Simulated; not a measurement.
## Cost against accuracy in the optics of CdH2S2 (model structure)

Settings are changed, step by step, from a base run on CdH2S2 (model structure). The structure is a model built here, which may or may not match a known phase.

Main program and level: unnamed code; DFT, PBE, plane-wave PAW, default files, scalar-relativistic, independent-particle optical response without local fields.

### Step 1. The structure

The cell holds 5 atoms: 1 Cd, 2 S and 2 H. Its edges and angles: a = 4.246 Å, b = 4.246 Å, c = 33.872 Å, α = 90.0°, β = 90.0°, γ = 120.0°. All O replaced by S in a single layer of CdH2O2. Vacuum lies along c. The height across the vacuum is the one that the program set for its solve, not the one typed.

### Step 2. Relaxation

Spectra hang on bond lengths, so the cell is first brought to its minimum.

This step: DFT, PBE, plane-wave PAW, default files, scalar-relativistic, relaxation.

input.yaml reads:

```yaml
crystal:
  lattice:
    - [4.24567366, 0.0, 0.0]
    - [-2.12283683, 3.67686125, 0.0]
    - [0.0, 0.0, 20.16976015]
  atoms:
    - { symbol: Cd, position: [0.33333333, 0.66666667, 0.5] }
    - { symbol: S, position: [0.0, 0.0, 0.56689574] }
    - { symbol: S, position: [0.66666667, 0.33333333, 0.43310426] }
    - { symbol: H, position: [0.0, 0.0, 0.62483508] }
    - { symbol: H, position: [0.66666667, 0.33333333, 0.37516492] }
  periodic: [true, true, false]
kpoints:
  mp_grid: { grid: [7, 7, 1] }
scf:
  occupations: { method: fermi_dirac, width: 0.05 }
hamiltonian:
  xc: pbe
  pseudopotentials: { kind: paw }
output:
  forces: true
  stress: true
relax:
  f_tol: 0.02
  max_steps: 50
  cell: {}
```

Run with:

```bash
$ dft run input.yaml --threads 4 --pin off --max-ram 8192MiB --backend cpu --events-out ev --progress --plain --runs-dir out
```

Numbers of over 12 decimals in the logs are rounded to 6 here.

Output:

```text
[...]
cell:  # Å, volume = 520.4354 Å³
    - [4.212117, 0, 0]
    - [-2.106058, 3.647800, 0]
    - [0, 0, 33.871574]
  atoms:
    - { symbol: Cd, position: [0.333333, 0.666667, 0.297739] }
    - { symbol: S, position: [4.331787676375581e-18, -1.3910959459235536e-17, 0.334763] }
    - { symbol: S, position: [0.666667, 0.333333, 0.260715] }
    - { symbol: H, position: [5.260920778562501e-18, -1.2052693254861705e-17, 0.374715] }
    - { symbol: H, position: [0.666667, 0.333333, 0.220763] }
[key lines of the parts left out:]
SCF converged after 6 iterations
Free energy (F): -10091.614492 eV
Fermi energy:    -3.622800 eV
P = ½ c Tr σ = 0.0199 N/m
```

It took 16 s on 4 threads of Intel Xeon Platinum 8488C (Sapphire Rapids), shared host; peak memory 0.92 GiB; 36 s of CPU time.

With the open boundary the program solves in a cell lengthened to 33.9 Å along the normal; volumes below are of that cell.

Relaxation path:

```
step  energy less that of the first step (eV)  largest force component (eV/Å)  volume (Å³)
   1                                   0.0000                          7.9742       528.76
   2                                  -0.9309                          2.8391       525.11
   3                                  -1.2019                          0.8627       514.05
   4                                  -1.2243                          0.2097       515.65
   5                                  -1.2264                          0.0175       518.63
   6                                  -1.2265                          0.0053       520.44
  7*                                  -1.2259                          0.0056       520.44
```

Relaxation steps marked * repeat the geometry before them on a plane-wave basis chosen anew for their cell, so energy and pressure can jump there.

The run keeps the 12 symmetry operations that it works with, so distortions that break them were not tested.

```
cell as run  before  after  change
      a (Å)   4.246  4.212  -0.8 %
      b (Å)   4.246  4.212  -0.8 %
```

The atoms that moved most (Å, along periodic axes as changes of fractional coordinates times the final cell, across vacuum about the mean position):

```
atom     dx     dy      dz  length
  S2  0.000  0.000  -0.095   0.095
  S3  0.000  0.000   0.095   0.095
  H5  0.000  0.000  -0.089   0.089
  H4  0.000  0.000   0.089   0.089
```

The relaxation ends with a largest force component of 0.0056 eV/Å.

### Step 3. Spectrum

The spectrum is a sum over vertical transitions between filled and empty bands at the fixed density, so many empty bands are needed.

This step: DFT, PBE, plane-wave PAW, default files, scalar-relativistic, independent-particle optical response without local fields.

input.yaml reads:

```yaml
crystal:
  lattice:
    - [4.2121167649, 0.0, 0.0]
    - [-2.1060583825, 3.6478001221, 0.0]
    - [0.0, 0.0, 20.21]
  atoms:
    - { symbol: Cd, position: [0.3333333333, 0.6666666667, 0.5] }
    - { symbol: S, position: [0.0, 0.0, 0.5620511503] }
    - { symbol: S, position: [0.6666666667, 0.3333333333, 0.4379488497] }
    - { symbol: H, position: [0.0, 0.0, 0.6290105767] }
    - { symbol: H, position: [0.6666666667, 0.3333333333, 0.3709894233] }
kpoints:
  mp_grid: { grid: [7, 7, 1] }
scf:
  occupations: { method: fixed }
hamiltonian:
  xc: pbe
  pseudopotentials: { kind: paw }
output:
  optics:
    e_range: [0, 12]
    de: 0.05
    sigma: 0.05
    nscf_kmesh: { grid: [12, 12, 1] }
    bands: { spectra_wanted_up_to: 12 }
```

Output:

```text
[...]
Crystal: 5 atoms, lattice volume = 310.526 Å³
Basis set: ecut = 420 eV, 6013 PW (Γ)
Bands: 22, of which v1, the nominal top of the filled ones, is band 17 counted from 1 (16 counted from 0)
[...]
k-points: 8 of 49
[...]
SCF 1 converged in 10 iterations: F = -10091.614580 eV  dr2 = 1.38e-12
[...]
SCF converged after 10 iterations
Free energy (F): -10091.614580 eV
[...]
Fermi energy:    -2.270535 eV
[...]
(head of the table of spectra)
# eps_inf(xx yy zz) = 2.202588 2.202588 1.997148
# eps_inf_bands = all
# eps_inf_summed_bands(xx yy zz) = 2.163956 2.163956 1.962801
# eps_inf_completed(xx yy zz) = 2.202588 2.202588 1.997148
# k_sum = mesh_cells
# eps2_relative_error = 0.0005
# eps_inf_relative_error = 0.0041
# f_sum_n_eff(xx yy zz) = 15.121814 15.121814 15.934847 of n_electrons = 34.000000
# f_sum_n_eff_momentum_only(xx yy zz) = 16.372407 16.372407 17.576378
# n_bands = 58
# n_bands_set_by = photon_energy
# valid_up_to_ev = 16.478842
# evaluated_top_ev = 119.050000
# all_electron_strengths = true
# band_completion = completed
# lanczos_steps = 8
# wanted_up_to_ev = 12.000000
# change_inside_cells = 0.0002 (estimated)
```

Elapsed: 20 s, on 4 threads; peak memory 1.3 GiB.

This step gave:

```
static polarisability along x                         : 1.934 Å
onset (0.5 % absorbance, or the direct gap if higher) : 2.641 eV
strongest absorbance peak                             : 5.249 eV
peak absorbance                                       : 20.38 %
least direct gap on the mesh                          : 2.556 eV
bands summed                                          : 58
spectra valid up to                                   : 16.48 eV
program's estimate of the k-sum error in Im epsilon   : 0.05 %
electrons in the f-sum                                : 15.12
```

The absorbance of the free sheet, E ∥ x or y has structure finer than the step of the table below, so its rows give means over 0.5 eV, whole bins alone (the curve runs from 0 to 12 eV). Peaks (eV: height): 5.25: 20.4, 6.45: 11.2, 7.00: 11.9, 9.55: 9.54, 11.80: 8.97.

The absorbance of the free sheet, E ∥ x or y by photon energy; means over each step:

```
photon energy (eV)  absorbance of the free sheet, E ∥ x or y (%)
               2.0                                             0
               2.5                                         0.202
               3.0                                          2.14
               3.5                                          2.33
               4.0                                          3.69
               4.5                                          7.85
               5.0                                          10.1
               5.5                                          10.4
               6.0                                          5.55
               6.5                                          8.04
               7.0                                          10.0
               7.5                                          7.75
               8.0                                          8.38
               8.5                                          8.07
               9.0                                          8.05
               9.5                                          6.78
              10.0                                          6.20
              10.5                                          5.66
              11.0                                          4.71
              11.5                                          7.03
```

### Step 4. Spin-orbit coupling

Spin-orbit coupling splits p, d and f bands, most on heavy atoms, and doubles the states to solve for.

This step: DFT, PBE, plane-wave PAW, default files, with spin-orbit coupling, independent-particle optical response without local fields.

input.yaml, as its differences from that of step 3:

```diff
@@ -17,3 +17,6 @@
   xc: pbe
-  pseudopotentials: { kind: paw }
+  pseudopotentials: { kind: paw_fr }
+magnetization:
+  noncollinear: true
+  spin_orbit: true
 output:
```

Output:

```text
[...]
Crystal: 5 atoms, lattice volume = 310.526 Å³
Basis set: ecut = 420 eV, 6013 PW (Γ)
Bands: 44, of which v1, the nominal top of the filled ones, is band 34 counted from 1 (33 counted from 0)
[...]
k-points: 8 of 49
[...]
SCF 1 converged in 11 iterations: F = -10094.311487 eV  dr2 = 3.50e-13
[...]
SCF converged after 11 iterations
Magnetization: |M| = 0.0000 μB,  M = (+0.0000, +0.0000, +0.0000) μB
[...]
Free energy (F): -10094.311487 eV
[...]
Fermi energy:    -2.269136 eV
[...]
(head of the table of spectra)
# eps_inf(xx yy zz) = 2.203670 2.203670 1.997677
# eps_inf_bands = all
# eps_inf_summed_bands(xx yy zz) = 2.164703 2.164703 1.963081
# eps_inf_completed(xx yy zz) = 2.203670 2.203670 1.997677
# k_sum = mesh_cells
# eps2_relative_error = 0.0005
# eps_inf_relative_error = 0.0039
# f_sum_n_eff(xx yy zz) = 15.086829 15.086829 15.910272 of n_electrons = 34.000000
# f_sum_n_eff_momentum_only(xx yy zz) = 16.326350 16.326350 17.551968
# n_bands = 115
# n_bands_set_by = photon_energy
# valid_up_to_ev = 16.478700
# evaluated_top_ev = 119.050000
# all_electron_strengths = true
# band_completion = completed
# lanczos_steps = 9
# wanted_up_to_ev = 12.000000
# change_inside_cells = 0.0003 (estimated)
```

Run time: 2.3 min. Hardware: 4 threads; peak memory 2.3 GiB.

Read-outs, printed or worked out from the files:

- static polarisability along x: 1.936 Å
- onset (0.5 % absorbance, or the direct gap if higher): 2.638 eV
- strongest absorbance peak: 5.248 eV
- peak absorbance: 20.06 %
- least direct gap on the mesh: 2.548 eV
- bands summed: 115
- electrons in the f-sum: 15.09

The absorbance of the free sheet has structure finer than the step of the table below, so its rows give means over 0.5 eV, whole bins alone (the curve runs from 0 to 12 eV). Peaks (eV: height): base run 5.25: 20.4, 6.45: 11.2, 7.00: 11.9, 9.55: 9.54, 11.80: 8.97; spin-orbit coupling 5.25: 20.1, 6.45: 11.1, 6.85: 11.4, 9.55: 9.50, 11.80: 8.72.

The runs together. Absorbance of the free sheet against photon energy; means over each step:

```
photon energy (eV)  base run (%)  spin-orbit coupling (%)
               2.0             0                        0
               2.5         0.202                    0.207
               3.0          2.14                     2.13
               3.5          2.33                     2.33
               4.0          3.69                     3.74
               4.5          7.85                     7.88
               5.0          10.1                     10.1
               5.5          10.4                     10.4
               6.0          5.55                     5.58
               6.5          8.04                     8.24
               7.0          10.0                     9.84
               7.5          7.75                     7.71
               8.0          8.38                     8.37
               8.5          8.07                     8.05
               9.0          8.05                     8.06
               9.5          6.78                     6.76
              10.0          6.20                     6.20
              10.5          5.66                     5.74
              11.0          4.71                     4.78
              11.5          7.03                     6.93
```

The static polarisability hardly moves (1.934 to 1.936 Å), the least direct gap goes from 2.56 to 2.55 eV, the onset stays at 2.64 eV and the strongest peak stays at 5.25 eV, at 7.2 times the base run's time.

### Step 5. Functional r2SCAN

The geometry of step 3 again, with the functional and the cutoff changed.

One rung up from the GGA: a meta-GGA.

This step: DFT, r2SCAN, plane-wave PAW, default files, scalar-relativistic, independent-particle optical response without local fields.

input.yaml, as its differences from that of step 4:

```diff
@@ -16,7 +16,4 @@
 hamiltonian:
-  xc: pbe
-  pseudopotentials: { kind: paw_fr }
-magnetization:
-  noncollinear: true
-  spin_orbit: true
+  xc: r2scan
+  pseudopotentials: { kind: paw }
 output:
```

Total energies of two functionals don't compare. The cutoff isn't typed and follows the default for these files.

Output:

```text
[...]
Crystal: 5 atoms, lattice volume = 310.526 Å³
Basis set: ecut = 500 eV, 7903 PW (Γ), exchange–correlation on 128×128×600 points (64 copies of the dense FFT grid, shifted against one another)
Bands: 22, of which v1, the nominal top of the filled ones, is band 17 counted from 1 (16 counted from 0)
[...]
k-points: 8 of 49
[...]
SCF 1 converged in 10 iterations: F = -10113.369648 eV  dr2 = 7.05e-13
[...]
SCF converged after 10 iterations
Free energy (F): -10113.369648 eV
[...]
Fermi energy:    -2.507580 eV
[...]
(head of the table of spectra)
# eps_inf(xx yy zz) = 2.027615 2.027615 1.880563
# eps_inf_bands = all
# eps_inf_summed_bands(xx yy zz) = 1.989398 1.989398 1.847060
# eps_inf_completed(xx yy zz) = 2.027615 2.027615 1.880563
# k_sum = mesh_cells
# eps2_relative_error = 0.0005
# eps_inf_relative_error = 0.0041
# f_sum_n_eff(xx yy zz) = 15.714143 15.714143 16.635719 of n_electrons = 34.000000
# f_sum_n_eff_momentum_only(xx yy zz) = 15.364231 15.364231 16.563328
# n_bands = 57
# n_bands_set_by = photon_energy
# valid_up_to_ev = 16.997964
# evaluated_top_ev = 122.500000
# all_electron_strengths = true
# band_completion = completed
# lanczos_steps = 9
# wanted_up_to_ev = 12.000000
# change_inside_cells = 0.0003 (estimated)
```

The job ended after 39 s (4 threads; peak memory 1.6 GiB).

Numbers from this step:

| Item | Value |
| --- | --- |
| static polarisability along x | 1.653 Å |
| onset (0.5 % absorbance, or the direct gap if higher) | 3.270 eV |
| strongest absorbance peak | 5.753 eV |
| peak absorbance | 21.02 % |
| least direct gap on the mesh | 3.196 eV |
| bands summed | 57 |
| spectra valid up to | 17.00 eV |
| electrons in the f-sum | 15.71 |

The absorbance of the free sheet has structure finer than the step of the table below, so its rows give means over 0.25 eV, whole bins alone (the curve runs from 0 to 12 eV). Peaks (eV: height): base run 5.250: 20.4, 6.450: 11.2, 7.000: 11.9, 9.550: 9.54, 11.800: 8.97; functional r2SCAN 5.750: 21.0, 7.000: 11.2, 7.550: 11.1, 10.550: 8.26.

The runs together. The absorbance of the free sheet by photon energy; means over each step:

```
photon energy (eV)  base run (%)  functional r2SCAN (%)
              2.25             0                      0
              2.50        0.0978                      0
              2.75         0.822                      0
              3.00          2.49                0.00101
              3.25          2.51                  0.393
              3.50          2.36                   1.63
              3.75          2.09                   2.56
              4.00          4.11                   2.43
              4.25          5.85                   2.43
              4.50          8.28                   4.53
              4.75          7.44                   4.50
              5.00          8.85                   7.82
              5.25          15.3                   8.85
              5.50          9.63                   9.16
              5.75          7.10                   15.7
              6.00          5.43                   9.77
              6.25          5.17                   7.36
              6.50          9.10                   6.36
              6.75          9.16                   5.52
              7.00          10.8                   9.39
              7.25          8.00                   8.30
              7.50          8.00                   10.4
              7.75          7.38                   8.52
              8.00          8.56                   7.98
              8.25          8.52                   7.18
              8.50          8.29                   8.59
              8.75          7.46                   8.53
              9.00          8.60                   8.18
              9.25          6.70                   7.66
              9.50          7.62                   7.74
              9.75          5.65                   8.73
             10.00          6.52                   6.89
             10.25          6.23                   7.71
             10.50          6.09                   6.78
             10.75          4.49                   7.01
             11.00          4.42                   6.29
             11.25          5.79                   5.51
             11.50          7.39                   4.16
             11.75          7.93                   4.54
```

The static polarisability goes from 1.93 to 1.65 Å, the least direct gap goes from 2.56 to 3.20 eV, the onset goes from 2.64 to 3.27 eV and the strongest peak goes from 5.25 to 5.75 eV, at 2.0 times the base run's time.

### Step 6. A changed input

In this try the input is made faulty on purpose, to show what that does.

This step: DFT, PBE, plane-wave PAW, default files, scalar-relativistic, independent-particle optical response without local fields.

input.yaml, as its differences from that of step 5:

```diff
@@ -15,4 +15,5 @@
   occupations: { method: fixed }
+  max_iter: 60
 hamiltonian:
-  xc: r2scan
+  xc: pbe
   pseudopotentials: { kind: paw }
@@ -22,3 +23,3 @@
     de: 0.05
-    sigma: 0.05
+    sigma: "0.1 ev"
     nscf_kmesh: { grid: [12, 12, 1] }
```

Output:

```text
Error: YAML parse error: error: line 24 column 12: unknown unit factor `ev` — a unit is read by its exact case: `eV` is a unit here, `ev` is not
  --> <input>:24:12
   |
22 |     e_range: [0, 12]
23 |     de: 0.05
24 |     sigma: "0.1 ev"
   |            ^ unknown unit factor `ev` — a unit is read by its exact case: `eV` is a unit here, `ev` is not
25 |     nscf_kmesh: { grid: [12, 12, 1] }
26 |     bands: { spectra_wanted_up_to: 12 }
   |
```

It took 0.02 s on 4 threads; peak memory 0.033 GiB.

The run ended with an error.

The program's message: “Error: YAML parse error: error: line 24 column 12: unknown unit factor `ev` — a unit is read by its exact case: `eV` is a unit here, `ev` is not”

The change that led to it: output.optics.sigma = "0.1 ev".

The cure is to go back to the base run's input.

(Part 1 of 2 ends here.)

[Logs are printed without paths, hosts, clocks, repeated set-up lines and the standing remarks that a program may print on its own settings, such as how far it seeks lower states.]

[Hosts, paths, dates, database ids (printed as entryN), source tags and the programs' standing remarks are cut or masked in the printed files.]
